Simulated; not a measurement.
## SrO (Fm-3m): Tl_Sr, q = 0

Wanted: the geometry of Tl_Sr at charge 0 in SrO (Fm-3m), and the states that it brings. We take a cell of 54 host atoms with 1 Sr taken out and 1 Tl put in.

Calculated with an electronic-structure code; plane-wave PAW DFT, r2SCAN; relaxation and single points of a defect supercell.

**1. The starting structure**

The cell holds 54 atoms: 26 Sr, 27 O and 1 Tl. Its edges and angles: a = 10.947 Å, b = 10.947 Å, c = 10.947 Å, α = 60.0°, β = 60.0°, γ = 60.0°. It derives from SrO (space group Fm-3m). Nearest the centre at fractional (0.500, 0.500, 0.500): Tl27 at 0.00 Å, O30 at 2.58 Å, O36 at 2.58 Å, O52 at 2.58 Å, O48 at 2.58 Å, O46 at 2.58 Å, O34 at 2.58 Å, Sr11 at 3.65 Å.

Structure file:

```xyz
54
Lattice="0.0000 7.7404 7.7404 7.7404 0.0000 7.7404 7.7404 7.7404 0.0000" Properties=species:S:1:pos:R:3 pbc="T T T"
Sr    2.5801    2.5801    2.5801
O     0.0000    0.0000    0.0000
Sr    5.1603    5.1603    2.5801
O     2.5801    2.5801    0.0000
Sr    7.7404    7.7404    2.5801
O     5.1603    5.1603    0.0000
Sr    5.1603    2.5801    5.1603
O     2.5801    0.0000    2.5801
Sr    7.7404    5.1603    5.1603
O     5.1603    2.5801    2.5801
Sr   10.3205    7.7404    5.1603
O     7.7404    5.1603    2.5801
Sr    7.7404    2.5801    7.7404
O     5.1603    0.0000    5.1603
Sr   10.3205    5.1603    7.7404
O     7.7404    2.5801    5.1603
Sr   12.9007    7.7404    7.7404
O    10.3205    5.1603    5.1603
Sr    2.5801    5.1603    5.1603
O     0.0000    2.5801    2.5801
Sr    5.1603    7.7404    5.1603
O     2.5801    5.1603    2.5801
Sr    7.7404   10.3205    5.1603
O     5.1603    7.7404    2.5801
Sr    5.1603    5.1603    7.7404
O     2.5801    2.5801    5.1603
Tl    7.7404    7.7404    7.7404
O     5.1603    5.1603    5.1603
Sr   10.3205   10.3205    7.7404
O     7.7404    7.7404    5.1603
Sr    7.7404    5.1603   10.3205
O     5.1603    2.5801    7.7404
Sr   10.3205    7.7404   10.3205
O     7.7404    5.1603    7.7404
Sr   12.9007   10.3205   10.3205
O    10.3205    7.7404    7.7404
Sr    2.5801    7.7404    7.7404
O     0.0000    5.1603    5.1603
Sr    5.1603   10.3205    7.7404
O     2.5801    7.7404    5.1603
Sr    7.7404   12.9007    7.7404
O     5.1603   10.3205    5.1603
Sr    5.1603    7.7404   10.3205
O     2.5801    5.1603    7.7404
Sr    7.7404   10.3205   10.3205
O     5.1603    7.7404    7.7404
Sr   10.3205   12.9007   10.3205
O     7.7404   10.3205    7.7404
Sr    7.7404    7.7404   12.9007
O     5.1603    5.1603   10.3205
Sr   10.3205   10.3205   12.9007
O     7.7404    7.7404   10.3205
Sr   12.9007   12.9007   12.9007
O    10.3205   10.3205   10.3205
```

The host's dielectric constants go in as inputs: 3.86 for the electrons alone, 21.43 with the ions, computed on the host (DFPT, PBEsol, on the r2SCAN cell), and a cell off the functional's own equilibrium shifts the ionic part.

The cell's shortest repeat is 10.9 Å.

The total moment is held at 1 μB.

**2. Relaxation, r2SCAN**

Random displacements of about 0.05 Å break the site symmetry at the start, so that the relaxation can reach a distorted minimum if there is one. Forces are taken at one point at (¼, ¼, ¼). The electron count is odd, so at least one spin is unpaired; this run locks the moment at 1 μB.

The input, q0_M1.relax/input.yaml:

```yaml
crystal:
  lattice:
    - [0.0, 2.58013597, 2.58013597]
    - [2.58013597, 0.0, 2.58013597]
    - [2.58013597, 2.58013597, 0.0]
  atoms:
    - { symbol: Sr, position: [0.5, 0.5, 0.5] }
    - { symbol: O, position: [0.0, 0.0, 0.0] }
  supercell: [3, 3, 3]
  defects: [{ substitution: { at: 26, symbol: Tl } }]
basis:
  ecutwfc: 500
  xc_grid: 2
hamiltonian:
  xc: r2scan
  pseudopotentials: { kind: paw, paw: { folder: soft_1 } }
kpoints:
  mp_grid: { grid: [1, 1, 1], shift: [0.25, 0.25, 0.25] }
magnetization:
  spin_polarized: true
  initial_magnetization: 1
  spin_locking: { lock_magnetization: hard }
scf:
  occupations: { method: fixed }
  max_iter: 60
output:
  forces: true
  charged_corrections: { epsilon: 3.86, static_epsilon: 21.43 }
relax:
  f_tol: 0.02
  max_steps: 80
  random_displacement: { amplitude: 0.05, seed: 2367 }
checkpoint:
  write: "../q0_M1.relax.run"
  compress: false
  write_wavefunctions: true
  write_every: 100000
```

Launch:

```sh
dft run input.yaml --threads 4 --pin off --max-ram 15073MiB --backend cpu --events-out ev --progress --plain --runs-dir out
```

Numbers of over 12 decimals in the logs are rounded to 6 here.

Output:

```text
[... repeated set-up lines and file paths are left out, and long positions are rounded to six places ...]
Warning: This run holds its total moment fixed (magnetization.spin_locking.lock_magnetization: hard) and mixes its density by anderson or broyden (scf.mixing.algorithm, typed or taken by auto). [...]
Engine: dft, aarch64-unknown-linux-gnu
Pseudopotentials: kind: paw
Pseudopotential: Sr, paw, valence charge 10, recommended cutoff 500 eV (meta_gga), soft_1/Sr.paw
Pseudopotential: O, paw, valence charge 6, recommended cutoff 500 eV (meta_gga), soft_1/O.paw
Pseudopotential: Tl, paw, valence charge 13, recommended cutoff 500 eV (meta_gga), soft_1/Tl.paw
Functional definition: r2SCAN
  parameter k0 = 0.174
  parameter k1 = 0.065
  parameter a1 = 4.9479
  exchange = r2scan_x(k0 = k0, k1 = k1, a1 = a1)
  correlation = r2scan_c
Crystal: 54 atoms, lattice volume = 927.516 Å³
Basis set: ecut = 500 eV, 23505 PW (Γ), exchange–correlation on 160×160×160 points (8 copies of the dense FFT grid, shifted against one another)
Bands: 272, of which v1, the nominal top of the filled ones, is band 218 counted from 1 (217 counted from 0)
Symmetry: 1 space group operations
k-points: 1
Non-local potential: Sr, projectors of the file, l = 0: 3, l = 1: 2, l = 2: 2
Non-local potential: O, projectors of the file, l = 0: 2, l = 1: 2, l = 2: 1
Non-local potential: Tl, projectors of the file, l = 0: 2, l = 1: 2, l = 2: 2, l = 3: 1
PAW form: soft (Blöchl's): semilocal exchange-correlation on the pseudo side does not see the compensation charge
PAW frozen core: Sr, regenerated for the run's functional (the file was generated under x = pbe(κ = 0.804, μ = 0.219515), c = pbe(β = 0.066725))
PAW frozen core: O, regenerated for the run's functional (the file was generated under x = pbe(κ = 0.804, μ = 0.219515), c = pbe(β = 0.066725))
PAW frozen core: Tl, regenerated for the run's functional (the file was generated under x = pbe(κ = 0.804, μ = 0.219515), c = pbe(β = 0.066725))
PAW one-centre angular grid: Sr, 302 points (default); XC on 160 Gauss nodes
PAW one-centre angular grid: O, 302 points (default); XC on 160 Gauss nodes
PAW one-centre angular grid: Tl, 590 points (default); XC on 160 Gauss nodes
Initial density: superposition of atomic densities (chi_scale 0.1, normalization cell, long waves kept (reshape's long-wave potential 0.08 eV rms))
Starting moments: Σ|m| = 1 μB on 54 of 54 sites
Initial wavefunctions: pseudopotential atomic-orbital guess
Functional: x = r2scan, c = r2scan; τ floored in thin density (d = 2e-4 eV/Å³)
SCF iter   1: F=—  HF=-119332.105657 eV  |F-HF|=—  |Δ(HF+E_count)|=         —  Δρ=3.80e-2 (↑3.67e-2 ↓3.80e-2)  dr2=4.34e1  dr2_τ=4.66e-1  dr2_m=5.76e-2  M=1.000 μB ∫|m|=1.058 μB  β_m=1.20  ethr=3.10e-3  ⟨swp⟩=7.0  Hψ=1940  notcnv=0  defer=108
preconditioner: auto → Resta (q_TF=auto, 2.405 Å⁻¹)  ε∞=3.2  [insulator: Δε(μ)=0.796 eV  Ē_g=15.949 eV  n_scr=228 (ndim 8)  ℏωp=23.9 eV  f_vac=0.000  ε∞_Penn≈3.2]
spin=Collinear: Resta preconditioning applied to the charge; magnetization (m = ρ↑ − ρ↓) channel mixes plain (no charge-response kernel on spin).
SCF iter   2: F=—  HF=-119329.242457 eV  |F-HF|=—  |Δ(HF+E_count)|=    2.86e0  Δρ=1.62e-2 (↑1.61e-2 ↓1.62e-2)  dr2=1.04e1  dr2_τ=1.68e-1  dr2_m=3.03e-3  M=1.000 μB ∫|m|=1.180 μB  β_m=1.20  ethr=3.10e-3  ⟨swp⟩=5.0  Hψ=785  notcnv=0  defer=106  κ⁻¹=1.0e0(r=1)
SCF iter   3: F=—  HF=-119329.513368 eV  |F-HF|=—  |Δ(HF+E_count)|=   2.71e-1  Δρ=1.00e-2 (↑1.00e-2 ↓1.00e-2)  dr2=4.72e0  dr2_τ=3.22e-2  dr2_m=9.26e-4  M=1.000 μB ∫|m|=1.200 μB  β_m=1.20  ethr=2.40e-3  ⟨swp⟩=3.0  Hψ=600  notcnv=0  defer=106  κ⁻¹=3.6e-2(r=2)
SCF iter   4: F=—  HF=-119330.574213 eV  |F-HF|=—  |Δ(HF+E_count)|=    1.06e0  Δρ=3.58e-3 (↑3.58e-3 ↓3.50e-3)  dr2=4.56e-1  dr2_τ=4.90e-3  dr2_m=4.64e-4  M=1.000 μB ∫|m|=1.210 μB  β_m=1.20  ethr=1.08e-3  ⟨swp⟩=4.5  Hψ=961  notcnv=0  defer=104  κ⁻¹=8.6e-3(r=3)
SCF iter   5: F=—  HF=-119330.667273 eV  |F-HF|=—  |Δ(HF+E_count)|=   9.31e-2  Δρ=1.97e-3 (↑1.97e-3 ↓1.96e-3)  dr2=1.08e-1  dr2_τ=1.60e-3  dr2_m=1.85e-5  M=1.000 μB ∫|m|=1.210 μB  β_m=1.20  ethr=1.05e-4  ⟨swp⟩=6.0  Hψ=957  notcnv=0  defer=105  κ⁻¹=8.2e-4(r=4)
SCF iter   6: F=—  HF=-119330.702995 eV  |F-HF|=—  |Δ(HF+E_count)|=   3.57e-2  Δρ=4.83e-4 (↑4.83e-4 ↓4.76e-4)  dr2=5.62e-3  dr2_τ=1.29e-4  dr2_m=8.40e-5  M=1.000 μB ∫|m|=1.210 μB  β_m=1.20  ethr=2.48e-5  ⟨swp⟩=5.5  Hψ=682  notcnv=0  defer=107  κ⁻¹=1.1e-4(r=5)
SCF iter   7: F=—  HF=-119330.707843 eV  |F-HF|=—  |Δ(HF+E_count)|=   4.85e-3  Δρ=2.33e-4 (↑2.33e-4 ↓2.27e-4)  dr2=1.07e-3  dr2_τ=3.01e-5  dr2_m=1.16e-5  M=1.000 μB ∫|m|=1.211 μB  β_m=1.20  ethr=1.29e-6  ⟨swp⟩=3.5  Hψ=933  notcnv=0  defer=105  κ⁻¹=3.3e-5(r=6)
SCF iter   8: F=—  HF=-119330.708232 eV  |F-HF|=—  |Δ(HF+E_count)|=   3.89e-4  Δρ=1.34e-4 (↑1.33e-4 ↓1.34e-4)  dr2=3.03e-4  dr2_τ=1.04e-5  dr2_m=2.35e-6  M=1.000 μB ∫|m|=1.212 μB  β_m=1.20  ethr=2.47e-7  ⟨swp⟩=2.5  Hψ=743  notcnv=0  defer=105  κ⁻¹=7.0e-6(r=7)
SCF iter   9: F=—  HF=-119330.708444 eV  |F-HF|=—  |Δ(HF+E_count)|=   2.12e-4  Δρ=4.72e-5 (↑4.64e-5 ↓4.72e-5)  dr2=3.63e-5  dr2_τ=1.39e-6  dr2_m=2.25e-7  M=1.000 μB ∫|m|=1.211 μB  β_m=1.20  ethr=6.97e-8  ⟨swp⟩=2.0  Hψ=769  notcnv=0  defer=105  κ⁻¹=1.4e-6(r=8)
SCF iter  10: F=—  HF=-119330.708478 eV  |F-HF|=—  |Δ(HF+E_count)|=   3.42e-5  Δρ=2.42e-5 (↑2.40e-5 ↓2.42e-5)  dr2=1.08e-5  dr2_τ=3.19e-7  dr2_m=2.74e-8  M=1.000 μB ∫|m|=1.211 μB  β_m=1.20  ethr=2.30e-9  ⟨swp⟩=4.0  Hψ=1667  notcnv=0  κ⁻¹=8.4e-7(r=8)
SCF iter  11: F=-119330.708486 eV  HF=-119330.708485 eV  |F-HF|=3.51e-7  |Δ(HF+E_count)|=   7.30e-6  Δρ=5.26e-6 (↑5.26e-6 ↓5.06e-6)  dr2=4.64e-7  dr2_τ=2.09e-8  dr2_m=2.45e-8  M=1.000 μB ∫|m|=1.211 μB  ethr=2.30e-9  ⟨swp⟩=3.5  Hψ=1423  notcnv=0
SCF 1 converged in 11 iterations: F = -119330.708486 eV  dr2 = 4.64e-7
  greatest PAW one-centre occupation: 0.989 electrons in one spin orbital (limit 2), on the Sr atom at site 40 (counted from 0), in its partial waves of l = 0
relax step   1: F+E_penalty+E_count = -119330.70848561 eV  Δ(F+E_penalty+E_count) = +0.000e0 eV  max|allowed force component| = 5.993e-1 eV/Å  Δτ_max = 0.0000 Å  (11 SCF iters, dr2 threshold 1.00e-5 eV, accepted)
[... the SCF cycles and remarks between the steps are left out from here to the last step ...]
relax step   2: F+E_penalty+E_count = -119329.43406821 eV  Δ(F+E_penalty+E_count) = +1.274e0 eV  max|allowed force component| = 1.159e0 eV/Å  Δτ_max = 0.1947 Å  (9 SCF iters, dr2 threshold 2.24e-5 eV, rejected (line search))
relax step   3: F+E_penalty+E_count = -119331.13651815 eV  Δ(F+E_penalty+E_count) = -4.280e-1 eV  max|allowed force component| = 1.456e-1 eV/Å  Δτ_max = 0.0952 Å  (12 SCF iters, accepted)
relax step   4: F+E_penalty+E_count = -119331.17808730 eV  Δ(F+E_penalty+E_count) = -4.157e-2 eV  max|allowed force component| = 7.955e-3 eV/Å  Δτ_max = 0.0291 Å  (8 SCF iters, dr2 threshold 1.32e-6 eV, accepted)
iter 1 solved again at ethr=2.01e-10 eV; its pass at ethr=3.10e-3 eV (dr2=8.76e-7 eV) is discarded
SCF iter   1: F=—  HF=-119331.178087 eV  |F-HF|=—  |Δ(HF+E_count)|=         —  Δρ=7.62e-6 (↑7.59e-6 ↓7.62e-6)  dr2=8.76e-7  dr2_τ=2.86e-8  dr2_m=5.12e-9  M=1.000 μB ∫|m|=1.233 μB  β_m=1.20  ethr=2.01e-10  ⟨swp⟩=1.0  Hψ=1328  notcnv=0  defer=98
SCF iter   2: F=—  HF=-119331.178087 eV  |F-HF|=—  |Δ(HF+E_count)|=   2.57e-7  Δρ=5.52e-6 (↑5.50e-6 ↓5.52e-6)  dr2=4.84e-7  dr2_τ=1.45e-8  dr2_m=1.40e-10  M=1.000 μB ∫|m|=1.233 μB  β_m=1.20  ethr=2.01e-10  ⟨swp⟩=1.0  Hψ=446  notcnv=0  defer=98  κ⁻¹=1.0e0(r=1)
SCF iter   3: F=—  HF=-119331.178087 eV  |F-HF|=—  |Δ(HF+E_count)|=   3.89e-7  Δρ=1.10e-6 (↑1.10e-6 ↓1.10e-6)  dr2=4.00e-8  dr2_τ=6.87e-10  dr2_m=7.45e-10  M=1.000 μB ∫|m|=1.233 μB  β_m=1.20  ethr=2.30e-11  ⟨swp⟩=3.0  Hψ=2148  notcnv=0  κ⁻¹=1.7e-2(r=2)
SCF iter   4: F=-119331.178087 eV  HF=-119331.178087 eV  |F-HF|=1.86e-9  |Δ(HF+E_count)|=   1.71e-8  Δρ=6.53e-7 (↑6.43e-7 ↓6.53e-7)  dr2=1.60e-8  dr2_τ=1.23e-10  dr2_m=1.09e-10  M=1.000 μB ∫|m|=1.233 μB  ethr=9.20e-12  ⟨swp⟩=3.0  Hψ=1068  notcnv=0
SCF 5 converged in 4 iterations: F = -119331.178087 eV  dr2 = 1.60e-8
relax step   5: F+E_penalty+E_count = -119331.17808744 eV  Δ(F+E_penalty+E_count) = -1.360e-7 eV  max|allowed force component| = 7.890e-3 eV/Å  Δτ_max = 0.0000 Å  (4 SCF iters, accepted)
NSCF: frozen V_eff on 1 k-points
the band table was solved once a step of the walk had ended and its energy, with any forces and stress, was formed, with the checks that follow a solve (2855 applications of the Hamiltonian). They found nothing against the state; [...]
iter 1 solved again at ethr=3.68e-12 eV; its pass at ethr=3.10e-3 eV (dr2=1.60e-8 eV) is discarded
SCF iter   1: F=—  HF=-119331.178087 eV  |F-HF|=—  |Δ(HF+E_count)|=         —  Δρ=6.50e-7 (↑6.40e-7 ↓6.50e-7)  dr2=1.58e-8  dr2_τ=1.23e-10  dr2_m=1.09e-10  M=1.000 μB ∫|m|=1.233 μB  β_m=1.20  ethr=3.68e-12  ⟨swp⟩=2.0  Hψ=1695  notcnv=0
SCF iter   2: F=-119331.178087 eV  HF=-119331.178087 eV  |F-HF|=2.76e-9  |Δ(HF+E_count)|=  9.31e-10  Δρ=4.73e-7 (↑4.73e-7 ↓4.72e-7)  dr2=8.90e-9  dr2_τ=6.43e-11  dr2_m=7.48e-12  M=1.000 μB ∫|m|=1.233 μB  ethr=3.63e-12  ⟨swp⟩=2.0  Hψ=987  notcnv=0
SCF 6 converged in 2 iterations: F = -119331.178087 eV  dr2 = 8.90e-9
NSCF: frozen V_eff on 1 k-points
the band table was solved once a step of the walk had ended and its energy, with any forces and stress, was formed, with the checks that follow a solve (1925 applications of the Hamiltonian). They found nothing against the state; [...]
SCF converged after 2 iterations
Stability not checked: this state was not tested for a lower state beside it, because the mixer in use, unlike msr1, does not test its closes by its own steps (another_mixer; see scf.mixing.algorithm and scf.lower_state_search)
Magnetization: 1.0000 μB (218.0000 up, 217.0000 down)
Absolute magnetization: 1.2117 μB (∫|ρ↑−ρ↓|, with the PAW one-centre terms)
Spin contamination: 0.0049 ħ² per cell (⟨S²⟩ above its minimum at these occupations)
Per-site moments (μB) at R_I (Å): [(1.4964272607416285e-5, 1.063961), (0.016897, 1.059683), (-9.372577759665804e-6, 1.063852), [... 51 left out ...]
Free energy (F): -119331.178087 eV
Harris-Foulkes:  -119331.178087 eV  (|F-HF|=2.76e-9)
Internal energy: -119331.178087 eV  (E = F + TS)
E sigma→0 (E₀):  -119331.178087 eV
Fermi energy:    8.577430 (↑ 8.577430, ↓ 7.469116) eV
--- Per-component energies (eV) ---
  E_band       = -1844.629072
  E_kinetic    = 10978.422956
  E_local      = -24155.893954  (includes V_loc(G=0)·N_el)
  E_nonlocal   = 7760.872185
  E_hartree    = 6566.878218
  E_xc         = -6433.041172
  E_vxc        = -7405.166237  (∫ρ·V_xc dr)
  E_paw        = -85162.387464  (= ΣΔE_a)
  E_vpaw       = -2583.853307  (= ΣTr[D̂ρ^β])
  E_aug_tail   = 0.007506  (compensation charges beyond the density's cutoff)
  E_vtau       = 427.225446  (kinetic-family band-sum trace: ∫τ·v_τ [+ j·A + Jᵃ·Aᵃ] dr)
  E_ewald      = -28882.416564
  E_core_change = -3.619798  (= ΣΔE_core)
  E_smearing   = -0.000000  (= −TS)
  E_closure    = 0.000000  (closes the sum)
  Σ components = -119331.178087   (vs F -119331.178087, Δ=0.00e0)
--- Forces (eV/Å), atoms counted from 1 ---
  atom   1  Sr    -0.00157226     0.00073306     0.00040454
  atom   2  O     -0.00047443    -0.00201229     0.00164702
  [... 6 atoms left out ...]
  atom   9  Sr    -0.00103828    -0.00034720     0.00171546
  [... 1 atom left out ...]
  atom  11  Sr    -0.00408400    -0.00116456    -0.00093486
  [... 3 atoms left out ...]
  atom  15  Sr    -0.00263906     0.00118452    -0.00277617
  [... 11 atoms left out ...]
  atom  27  Tl    -0.00396524    -0.00031294    -0.00354521
  [... 2 atoms left out ...]
  atom  30  O     -0.00165064    -0.00332713    -0.00463822
  [... 3 atoms left out ...]
  atom  34  O     -0.00448676    -0.00264078    -0.00510745
  [... 1 atom left out ...]
  atom  36  O      0.00788147     0.00239305     0.00168296
  [... 9 atoms left out ...]
  atom  46  O      0.00268429    -0.00227835    -0.00506954
  [... 1 atom left out ...]
  atom  48  O      0.00370199     0.00396434     0.00266032
  [... 3 atoms left out ...]
  atom  52  O      0.00327552     0.00298114     0.00635481
  [... 2 atoms left out ...]
  max |Σ_I F_I| component: 1.03e-2 eV/Å
--- Band table (eV) ---
  k-point 0 ↑: bands = ["-25.8250", "-25.7703", "-25.7479", "-25.7476", [... 264 left out ...] "15.5855", "15.6175", "15.6176", "15.8189"]
  k-point 0 ↓: bands = ["-25.8246", "-25.7704", "-25.7483", "-25.7480", [... 264 left out ...] "15.5948", "15.6213", "15.6214", "15.8327"]
--- Relaxed structure (5 steps of the walk, 4 accepted, 0 SCFs on fresh bases) ---
  F+E_penalty+E_count = -119331.17808744 eV   max|allowed force component| = 7.890e-3 eV/Å
  atoms:
    - { symbol: Sr, position: [0.167265, 0.167080, 0.166385] }
    - { symbol: O, position: [0.000624, 0.000166, -0.000237] }
    [... 6 atoms left out ...]
    - { symbol: Sr, position: [0.168372, 0.500331, 0.499793] }
    [... 1 atom left out ...]
    - { symbol: Sr, position: [0.168315, 0.500352, 0.832019] }
    [... 3 atoms left out ...]
    - { symbol: Sr, position: [0.168324, 0.832697, 0.499664] }
    [... 11 atoms left out ...]
    - { symbol: Tl, position: [0.500460, 0.500742, 0.499805] }
    [... 2 atoms left out ...]
    - { symbol: O, position: [0.329395, 0.329168, 0.670881] }
    [... 3 atoms left out ...]
    - { symbol: O, position: [0.329448, 0.671541, 0.328551] }
    [... 1 atom left out ...]
    - { symbol: O, position: [0.329669, 0.671349, 0.670705] }
    [... 9 atoms left out ...]
    - { symbol: O, position: [0.672004, 0.328963, 0.328253] }
    [... 1 atom left out ...]
    - { symbol: O, position: [0.671789, 0.329220, 0.670908] }
    [... 3 atoms left out ...]
    - { symbol: O, position: [0.671647, 0.671434, 0.328698] }
    [... 2 atoms left out ...]
```

Elapsed: 3.5 min, on 4 threads of Arm Neoverse V2, shared host; peak memory 3.9 GiB.

Step by step:

```
step  energy less that of the first step (eV)  largest force component (eV/Å)
   1                                   0.0000                          0.5993
   2                                   1.2744                          1.1590
   3                                  -0.4280                          0.1456
   4                                  -0.4696                          0.0080
   5                                  -0.4696                          0.0079
```

Relaxation step 2 was tried and not accepted.

The atoms that moved most (Å, from the sites as typed, ahead of the random displacement, the mean shift of all atoms taken out):

```csv
atom,dx,dy,dz,length
O46,-0.074,-0.001,0.000,0.074
O30,0.000,0.000,-0.070,0.070
O48,0.000,0.070,0.000,0.070
O34,0.000,-0.070,0.000,0.070
O52,0.001,0.000,0.068,0.068
O36,0.067,0.000,0.001,0.067
Sr39,0.009,-0.010,0.000,0.013
Sr43,0.009,0.000,-0.009,0.013
```

The largest force component ends at 0.0079 eV/Å, within the tolerance of 0.02 eV/Å. The energy fell by 0.47 eV, counted from the randomly displaced start.

Neighbours of Tl27 at the end:

| atom | distance (Å) |
| --- | --- |
| O36 | 2.643 |
| O52 | 2.646 |
| O34 | 2.649 |
| O48 | 2.651 |
| O30 | 2.652 |
| O46 | 2.658 |
| Sr33 | 3.634 |
| Sr15 | 3.635 |
| Sr29 | 3.635 |
| Sr31 | 3.636 |
| Sr11 | 3.636 |
| Sr45 | 3.636 |
| Sr43 | 3.637 |
| Sr9 | 3.638 |
| Sr23 | 3.638 |
| Sr25 | 3.639 |

(Continued in part 2 of 2.)

[Logs are printed without paths, hosts, clocks, repeated set-up lines and the standing remarks that a program may print on its own settings, such as how far it seeks lower states.]

[Hosts, paths, dates, database ids (printed as entryN), source tags and the programs' standing remarks are cut or masked in the printed files.]

[A defect's name tells the site on which it was built; relaxed atoms can leave that site.]

[For some hosts the program warned that the k-mesh of the response run may be too coarse for force constants and the static dielectric constant; such warnings are not shown here.]
